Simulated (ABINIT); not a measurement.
# WSe2 (P6_3/mmc): G0W0 with and without spin-orbit coupling

Is the spin-orbit change of the gap of WSe2 (P6_3/mmc) the same in DFT and in GW?

Program: ABINIT 10.8.3. Level of theory: PBE and many-body steps on it, plane waves. Results are calculated unless marked as measured.

The database entry behind the starting cell differs from later determinations by our own check (a about 0.2 % long), so it need not match the best structure at ambient conditions.

## (1) The structure

The structure is hexagonal, space group P6_3/mmc (No. 194). The conventional cell has a = 3.290 Å, b = 3.290 Å, c = 12.970 Å, α = 90.00°, β = 90.00°, γ = 120.00°. Nearest to W lie 6 Se at 2.53 Å. Nearest to Se lie 3 W at 2.53 Å. Farther neighbours and most contacts between anions are not listed.

The cell and positions come from the Crystallography Open Database and are kept as given unless a step says otherwise. Spin-orbit coupling is left out unless a step names it.

## (2) Empty states on the mesh, 3×3×1 mesh, 187 bands

This step: ABINIT 10.8.3; DFT, PBE, plane waves, norm-conserving pseudopotentials.

The sums over transitions need many empty states on a uniform mesh; this step solves for them.

Contents of run.abi:

```
acell 3*1.0 Angstrom
rprim 
  3.290000000028 -0.000000000007 0.000000000000
  -1.645000000008 2.849223578479 0.000000000000
  0.000000000000 0.000000000000 12.970000000000
ntypat 2
znucl 74 34
natom 6
typat 1 1 2 2 2 2
xred 
  0.333333333333 0.666666666667 0.250000000000
  0.666666666667 0.333333333333 0.750000000000
  0.333333333333 0.666666666667 0.621000000000
  0.666666666667 0.333333333333 0.121000000000
  0.333333333333 0.666666666667 0.879000000000
  0.666666666667 0.333333333333 0.379000000000
pp_dirpath "pseudos"
pseudos "W.upf, Se.upf"
ecut 58
ngkpt 3 3 1
nshiftk 1
shiftk 0 0 0
kptopt 1
chksymbreak 0
iscf -2
irdden 1
istwfk *1
nband 187
nbdbuf 16
tolwfr 1e-09
nstep 60
prtvol 0
indata_prefix "in"
outdata_prefix "out"
tmpdata_prefix "tmp"
```

Launch:

```console
> OMP_NUM_THREADS=5 mpirun -n 3 abinit run.abi > log
```

Numbers of over 12 decimals in the logs are rounded to 6 here.

What it wrote:

```text
.Version 10.8.3 of ABINIT. v10.8.2 released Aug 2026.

 Symmetries : space group P6_3/m m c (#194); Bravais hP (primitive hexag.)
[... echo of the input left out ...]
== DATASET  1 ==================================================================
-   mpi_nproc: 3, omp_nthreads: 5 (-1 if OMP is not activated)

--- !DatasetInfo
iteration_state: {dtset: 1, }
dimensions: {natom: 6, nkpt: 3, mband: 187, nsppol: 1, nspinor: 1, nspden: 1, mpw: 17365, }
cutoff_energies: {ecut:  58.0, pawecutdg:  -1.0, }
[...]
2.00544    2.00544    2.00722    2.00722    2.03998    2.09084    2.14343    2.14343
   2.17516    2.17564    2.17565    2.18538    2.18538    2.19063    2.22752    2.25300
   2.25601    2.26254    2.26968
 prteigrs : prtvol=0 or 1, do not print more k-points.

== END DATASET(S) ==============================================================
================================================================================

 -outvars: echo values of variables after computation  --------
            nband         187
             nkpt           3
          spgroup         194
 [... the other variables as echoed above ...]

 Calculation completed.
```

It took 71 s on 3 MPI ranks of Arm Neoverse V2, shared host; peak memory 0.46 GiB; 8 min of CPU time.

This step gave:

| Property | Result |
| --- | --- |
| gap | 1.330 eV |
| k of the valence top | 0, 0, 0 |
| k of the conduction bottom | 0.3333, 0.3333, 0 |
| least direct gap | 1.524 eV |
| k points computed | 3 |
| lowest point of the top converged band, above the valence top | 42.88 eV |

On this mesh the gap is 1.330 eV.

The density comes from a self-consistent run that is not shown.

## (3) Screening, 3×3×1 mesh, 171 bands, screening to 119.7 eV

The RPA dielectric matrix is built and inverted for each q.

This step: RPA screening on PBE, plane waves, norm-conserving pseudopotentials.

Edit run.abi of step 2 so:

```diff
@@ -24,10 +24,11 @@
 chksymbreak 0
-iscf -2
-irdden 1
 istwfk *1
-nband 187
-nbdbuf 16
-tolwfr 1e-09
-nstep 60
-prtvol 0
+occopt 1
+irdwfk 1
+optdriver 3
+nband 171
+ecuteps 4.4
+inclvkb 0
+awtr 1
+symchi 1
 indata_prefix "in"
```

Launch:

```console
> OMP_NUM_THREADS=1 mpirun -n 16 abinit run.abi > log
```

What it wrote:

```text
.Version 10.8.3 of ABINIT. v10.8.2 released Aug 2026.

 Symmetries : space group P6_3/m m c (#194); Bravais hP (primitive hexag.)
[... echo of the input left out ...]
== DATASET  1 ==================================================================
-   mpi_nproc: 16, omp_nthreads: 1 (-1 if OMP is not activated)

--- !DatasetInfo
iteration_state: {dtset: 1, }
dimensions: {natom: 6, nkpt: 3, mband: 171, nsppol: 1, nspinor: 1, nspden: 1, mpw: 17365, }
cutoff_energies: {ecut:  58.0, pawecutdg:  -1.0, }
electrons: {nelect:   1.24000000E+02, charge:   0.00000000E+00, occopt:   1.00000000E+00, tsmear:   1.00000000E-02, }

 SCREENING: Calculation of the susceptibility and dielectric matrices

 Based on a program developped by R.W. Godby, V. Olevano, G. Onida, and L. Reining.
 Incorporated in ABINIT by V. Olevano, G.-M. Rignanese, and M. Torrent.
.Using double precision arithmetic ; gwpc =  8

[... cell and pseudopotentials left out ...]
--------------------------------------------------------------------------------

 ==== K-mesh for the wavefunctions ====
 Number of points in the irreducible wedge :     3
[... list of points left out ...]
 Together with 24 symmetry operations and time-reversal symmetry
 yields     9 points in the full Brillouin Zone.

 ==== Q-mesh for the screening function ====
 Number of points in the irreducible wedge :     3
[... list of points left out ...]
 Together with 24 symmetry operations and time-reversal symmetry
 yields     9 points in the full Brillouin Zone.

 setmesh: FFT mesh size selected  =    24x   24x  108
          total number of points  =        62208

 vcoul_init : cutoff-mode = AUXILIARY_FUNCTION
 q-points for optical limit:   1
     1)      0.000010    0.000020    0.000030

- screening: taking advantage of time-reversal symmetry
- Maximum band index for partially occupied states nbvw = 62
- Remaining bands to be divided among processors   nbcw = 109
- Number of bands treated by each node ~6

 Number of electrons calculated from density =  124.0000; Expected =  124.0000
 average of density, n =  0.151134
 r_s =    1.1646
 omega_plasma =   37.5005 [eV]

 calculating chi0 at frequencies [eV] :
  1    0.000000E+00    0.000000E+00
  2    0.000000E+00    3.750049E+01

--------------------------------------------------------------------------------
  q-point number  1        q = ( 0.000000, 0.000000, 0.000000) [r.l.u.]
--------------------------------------------------------------------------------
[... chi0 elements left out ...]
 For q-point:  0.000010 0.000020 0.000030
  dielectric constant =  19.5298
  dielectric constant without local fields =  21.8765

  Average fulfillment of the sum rule on Im[epsilon] for q-point    1 :     39.79  [%]
[... wings left out ...]
  q-point number  2        q = ( 0.333333, 0.000000, 0.000000) [r.l.u.]
--------------------------------------------------------------------------------
[... chi0 elements left out ...]
  Average fulfillment of the sum rule on Im[epsilon] for q-point    2 :     37.55  [%]

 [... 1 further q-points ...]
```

Wall time 13 s (16 MPI ranks); peak memory 5.7 GiB.

Numbers from this step:

```
ε∞ with local fields, on this mesh, along the program's q direction : 19.53
the same without local fields                                       : 21.88
plasma frequency                                                    : 37.50 eV
plane waves in the screening matrix                                 : 341
```

Local fields lower ε∞ by 11 %. On a Γ-centred mesh this coarse the value itself is usually too large, while a short band sum pulls it down.

## (4) Scalar-relativistic

The self-energy is evaluated for the states that the input lists, and the levels follow from it, in one-shot runs by the linearised quasiparticle equation.

This step: G0W0 on PBE, plane waves, norm-conserving pseudopotentials.

Edit run.abi of step 3 so:

```diff
@@ -27,8 +27,17 @@
 irdwfk 1
-optdriver 3
+optdriver 4
 nband 171
+gwcalctyp 0
+ecutsigx 58
+symsigma 1
+nkptgw 2
+kptgw 
+  0.0000000000 0.0000000000 0.0000000000
+  0.3333333333 0.3333333333 0.0000000000
+bdgw 
+  61 64
+  61 64
 ecuteps 4.4
-inclvkb 0
-awtr 1
-symchi 1
+irdscr 1
+ppmodel 1
 indata_prefix "in"
```

What it wrote:

```text
.Version 10.8.3 of ABINIT. v10.8.2 released Aug 2026.

 Symmetries : space group P6_3/m m c (#194); Bravais hP (primitive hexag.)
[... echo of the input left out ...]
== DATASET  1 ==================================================================
-   mpi_nproc: 16, omp_nthreads: 1 (-1 if OMP is not activated)

--- !DatasetInfo
iteration_state: {dtset: 1, }
dimensions: {natom: 6, nkpt: 3, mband: 171, nsppol: 1, nspinor: 1, nspden: 1, mpw: 17365, }
cutoff_energies: {ecut:  58.0, pawecutdg:  -1.0, }
electrons: {nelect:   1.24000000E+02, charge:   0.00000000E+00, occopt:   1.00000000E+00, tsmear:   1.00000000E-02, }

 SIGMA: Calculation of the GW corrections

 Based on a program developped by R.W. Godby, V. Olevano, G. Onida, and L. Reining.
 Incorporated in ABINIT by V. Olevano, G.-M. Rignanese, and M. Torrent.
.Using double precision arithmetic ; gwpc =  8

[... cell and pseudopotentials left out ...]
--------------------------------------------------------------------------------

 ==== K-mesh for the wavefunctions ====
 Number of points in the irreducible wedge :     3
[... list of points left out ...]
 Together with 24 symmetry operations and time-reversal symmetry
 yields     9 points in the full Brillouin Zone.

 ==== Q-mesh for screening function ====
 Number of points in the irreducible wedge :     3
[... list of points left out ...]
 Together with 24 symmetry operations and time-reversal symmetry
 yields     9 points in the full Brillouin Zone.

 vcoul_init : cutoff-mode = AUXILIARY_FUNCTION
 q-points for optical limit:   1
     1)      0.000010    0.000020    0.000030
 setmesh: FFT mesh size selected  =    40x   40x  180
          total number of points  =       288000

 Number of electrons calculated from density =  124.0000; Expected =  124.0000
 average of density, n =  0.151134
 r_s =    1.1646
 omega_plasma =   37.5005 [eV]

 === KS Band Gaps ===
  >>>> For spin  1
   Minimum direct gap =   1.5238 [eV], located at k-point      :   0.3333  0.3333  0.0000
   Fundamental gap    =   1.3302 [eV], Top of valence bands at :   0.0000  0.0000  0.0000
                                       Bottom of conduction at :   0.3333  0.3333  0.0000
 SIGMA fundamental parameters:
 PLASMON POLE MODEL  1
 number of plane-waves for SigmaX                17365
 number of plane-waves for SigmaC and W            341
 number of plane-waves for wavefunctions         17365
 number of bands                                   171
 number of independent spin polarizations            1
 number of spinorial components                      1
 number of k-points in IBZ                           3
 number of q-points in IBZ                           3
 number of symmetry operations                      24
 number of k-points in BZ                            9
 number of q-points in BZ                            9
 number of frequencies for dSigma/dE                 9
 frequency step for dSigma/dE [eV]                0.25
 number of omega for Sigma on real axis              0
 max omega for Sigma on real axis  [eV]           0.00
 zcut for avoiding poles [eV]                     0.10

 EPSILON^-1 parameters (SCR file):
 dimension of the eps^-1 matrix on file            341
 dimension of the eps^-1 matrix used               341
 number of plane-waves for wavefunctions         17365
 number of bands                                   171
 number of q-points in IBZ                           3
 number of frequencies                               2
 number of real frequencies                          1
 number of imag frequencies                          1

 matrix elements of self-energy operator (all in [eV])

 Perturbative Calculation

--- !SelfEnergy_ee
iteration_state: {dtset: 1, }
kpoint     : [   0.000,    0.000,    0.000, ]
spin       : 1
KS_gap     :    2.641
QP_gap     :    3.114
Delta_QP_KS:    0.473
data: !SigmaeeData |
     Band     E0 <VxcDFT>   SigX SigC(E0)      Z dSigC/dE  Sig(E)    E-E0       E
       61   8.758 -14.826 -17.379   2.417   0.806  -0.240 -14.936  -0.110   8.648
       62   9.827 -16.046 -16.694   1.124   0.798  -0.253 -15.666   0.379  10.206
       63  12.468 -15.994 -11.310  -3.624   0.804  -0.244 -15.142   0.852  13.320
       64  12.468 -15.994 -11.310  -3.624   0.804  -0.244 -15.142   0.852  13.320

--- !SelfEnergy_ee
iteration_state: {dtset: 1, }
kpoint     : [   0.333,    0.333,    0.000, ]
spin       : 1
KS_gap     :    1.524
QP_gap     :    2.154
Delta_QP_KS:    0.630
data: !SigmaeeData |
     Band     E0 <VxcDFT>   SigX SigC(E0)      Z dSigC/dE  Sig(E)    E-E0       E
       61   9.388 -14.952 -16.073   1.428   0.798  -0.253 -14.707   0.245   9.633
       62   9.634 -15.594 -16.603   1.413   0.797  -0.255 -15.272   0.322   9.956
       63  11.158 -16.260 -11.196  -3.864   0.794  -0.260 -15.308   0.952  12.110
       64  11.158 -16.260 -11.196  -3.864   0.794  -0.260 -15.308   0.952  12.110

== END DATASET(S) ==============================================================
================================================================================

 -outvars: echo values of variables after computation  --------
           etotal      0.0000000000E+00
            nband         171
             nkpt           3
          spgroup         194
 [... the other variables as echoed above ...]

 Calculation completed.
```

Elapsed: 8.3 s, on 16 MPI ranks; peak memory 4.6 GiB; 2.2 min of CPU time.

Numbers from this step:

* G0W0 gap on the points computed: 1.904 eV
* starting gap on the mesh: 1.330 eV
* k of the valence top: 0, 0, 0
* k of the conduction bottom: 0.3333, 0.3333, 0
* Z at the valence top: 0.798
* Z at the conduction bottom: 0.794
* least direct G0W0 gap on the computed points: 2.154 eV

The gap on the mesh goes from 1.33 eV to 1.90 eV, a correction of +0.57 eV.

## (5) Empty states on the mesh, 3×3×1 mesh, 376 bands

This step: DFT, PBE with spin-orbit coupling, plane waves, norm-conserving pseudopotentials.

Edit run.abi of step 4 so:

```diff
@@ -19,2 +19,3 @@
 ecut 58
+nspinor 2
 ngkpt 3 3 1
@@ -24,20 +25,10 @@
 chksymbreak 0
+iscf -2
+irdden 1
 istwfk *1
-occopt 1
-irdwfk 1
-optdriver 4
-nband 171
-gwcalctyp 0
-ecutsigx 58
-symsigma 1
-nkptgw 2
-kptgw 
-  0.0000000000 0.0000000000 0.0000000000
-  0.3333333333 0.3333333333 0.0000000000
-bdgw 
-  61 64
-  61 64
-ecuteps 4.4
-irdscr 1
-ppmodel 1
+nband 376
+nbdbuf 34
+tolwfr 1e-09
+nstep 60
+prtvol 0
 indata_prefix "in"
```

Launch:

```console
> OMP_NUM_THREADS=5 mpirun -n 3 abinit run.abi > log
```

What it wrote:

```text
.Version 10.8.3 of ABINIT. v10.8.2 released Aug 2026.

 Symmetries : space group P6_3/m m c (#194); Bravais hP (primitive hexag.)
[... echo of the input left out ...]
== DATASET  1 ==================================================================
-   mpi_nproc: 3, omp_nthreads: 5 (-1 if OMP is not activated)

--- !DatasetInfo
iteration_state: {dtset: 1, }
dimensions: {natom: 6, nkpt: 3, mband: 376, nsppol: 1, nspinor: 2, nspden: 1, mpw: 17365, }
cutoff_energies: {ecut:  58.0, pawecutdg:  -1.0, }
[...]
2.18635    2.18636    2.19134    2.19135    2.22734    2.22746    2.24935    2.24992
   2.25514    2.25616    2.26057    2.26272    2.26388    2.26792    2.27554    2.27722
 prteigrs : prtvol=0 or 1, do not print more k-points.

== END DATASET(S) ==============================================================
================================================================================

 -outvars: echo values of variables after computation  --------
            nband         376
             nkpt           3
          spgroup         194
 [... the other variables as echoed above ...]

 Calculation completed.
```

Wall time 9.9 min (3 MPI ranks); peak memory 0.95 GiB; 63 min of CPU time.

This step gave:

```
gap                                                           : 1.204 eV
k of the valence top                                          : 0, 0, 0
k of the conduction bottom                                    : 0.3333, 0.3333, 0
least direct gap                                              : 1.312 eV
k points computed                                             : 3
lowest point of the top converged band, above the valence top : 42.87 eV
```

On this mesh the gap is 1.204 eV.

The density comes from a self-consistent run that is not shown, made with spin-orbit coupling and fully relativistic files.

## (6) Screening, 3×3×1 mesh, 342 bands, screening to 119.7 eV

This step: RPA screening on PBE with spin-orbit coupling, plane waves, norm-conserving pseudopotentials.

Edit run.abi of step 5 so:

```diff
@@ -25,10 +25,11 @@
 chksymbreak 0
-iscf -2
-irdden 1
 istwfk *1
-nband 376
-nbdbuf 34
-tolwfr 1e-09
-nstep 60
-prtvol 0
+occopt 1
+irdwfk 1
+optdriver 3
+nband 342
+ecuteps 4.4
+inclvkb 0
+awtr 1
+symchi 1
 indata_prefix "in"
@@ -36 +37,2 @@
 tmpdata_prefix "tmp"
+gwmem 10
```

Launch:

```console
> OMP_NUM_THREADS=1 mpirun -n 16 abinit run.abi > log
```

What it wrote:

```text
.Version 10.8.3 of ABINIT. v10.8.2 released Aug 2026.

 Symmetries : space group P6_3/m m c (#194); Bravais hP (primitive hexag.)
[... echo of the input left out ...]
== DATASET  1 ==================================================================
-   mpi_nproc: 16, omp_nthreads: 1 (-1 if OMP is not activated)

--- !DatasetInfo
iteration_state: {dtset: 1, }
dimensions: {natom: 6, nkpt: 3, mband: 342, nsppol: 1, nspinor: 2, nspden: 1, mpw: 17365, }
cutoff_energies: {ecut:  58.0, pawecutdg:  -1.0, }
electrons: {nelect:   1.24000000E+02, charge:   0.00000000E+00, occopt:   1.00000000E+00, tsmear:   1.00000000E-02, }

 SCREENING: Calculation of the susceptibility and dielectric matrices

 Based on a program developped by R.W. Godby, V. Olevano, G. Onida, and L. Reining.
 Incorporated in ABINIT by V. Olevano, G.-M. Rignanese, and M. Torrent.
.Using double precision arithmetic ; gwpc =  8

[... cell and pseudopotentials left out ...]
--------------------------------------------------------------------------------

 ==== K-mesh for the wavefunctions ====
 Number of points in the irreducible wedge :     3
[... list of points left out ...]
 Together with 24 symmetry operations and time-reversal symmetry
 yields     9 points in the full Brillouin Zone.

 ==== Q-mesh for the screening function ====
 Number of points in the irreducible wedge :     3
[... list of points left out ...]
 Together with 24 symmetry operations and time-reversal symmetry
 yields     9 points in the full Brillouin Zone.

 setmesh: FFT mesh size selected  =    24x   24x  108
          total number of points  =        62208

 vcoul_init : cutoff-mode = AUXILIARY_FUNCTION
 q-points for optical limit:   1
     1)      0.000010    0.000020    0.000030

- screening: taking advantage of time-reversal symmetry
- Maximum band index for partially occupied states nbvw = 124
- Remaining bands to be divided among processors   nbcw = 218
- Number of bands treated by each node ~13

 Number of electrons calculated from density =  124.0000; Expected =  124.0000
 average of density, n =  0.151134
 r_s =    1.1646
 omega_plasma =   37.5005 [eV]

 calculating chi0 at frequencies [eV] :
  1    0.000000E+00    0.000000E+00
  2    0.000000E+00    3.750049E+01

--------------------------------------------------------------------------------
  q-point number  1        q = ( 0.000000, 0.000000, 0.000000) [r.l.u.]
--------------------------------------------------------------------------------
[... chi0 elements left out ...]
 For q-point:  0.000010 0.000020 0.000030
  dielectric constant =  21.1950
  dielectric constant without local fields =  23.7065

  Average fulfillment of the sum rule on Im[epsilon] for q-point    1 :     39.83  [%]
[... wings left out ...]
  q-point number  2        q = ( 0.333333, 0.000000, 0.000000) [r.l.u.]
--------------------------------------------------------------------------------
[... chi0 elements left out ...]
  Average fulfillment of the sum rule on Im[epsilon] for q-point    2 :     37.58  [%]

 [... 1 further q-points ...]
```

The job ended after 1.7 min (16 MPI ranks; peak memory 7.3 GiB).

This step gave:

* ε∞ with local fields, on this mesh, along the program's q direction: 21.20
* the same without local fields: 23.71
* plasma frequency: 37.50 eV
* plane waves in the screening matrix: 341

(Part 1 of 2 ends here.)

[Paths, hosts, dates, memory and timing lines, banners, echoed tables and standing remarks are left out of the program output.]

[Logs are printed without paths, hosts, clocks, repeated set-up lines and the standing remarks that a program may print on its own settings, such as how far it seeks lower states.]

[Runs of the session that timed out or met a known fault of the program may be left out.]

[Hosts, paths, dates, database ids (printed as entryN), source tags and the programs' standing remarks are cut or masked in the printed files.]

[G0W0 gaps are taken among the corrected bands and points alone; a level outside them can change the order at an edge.]

[Where the unnamed code stands beside ABINIT at settings called matched, ABINIT's density can come from a denser mesh and the files from another edition; pairs whose starting gaps differed by over 0.03 eV were left out, so agreement reads better than it is.]
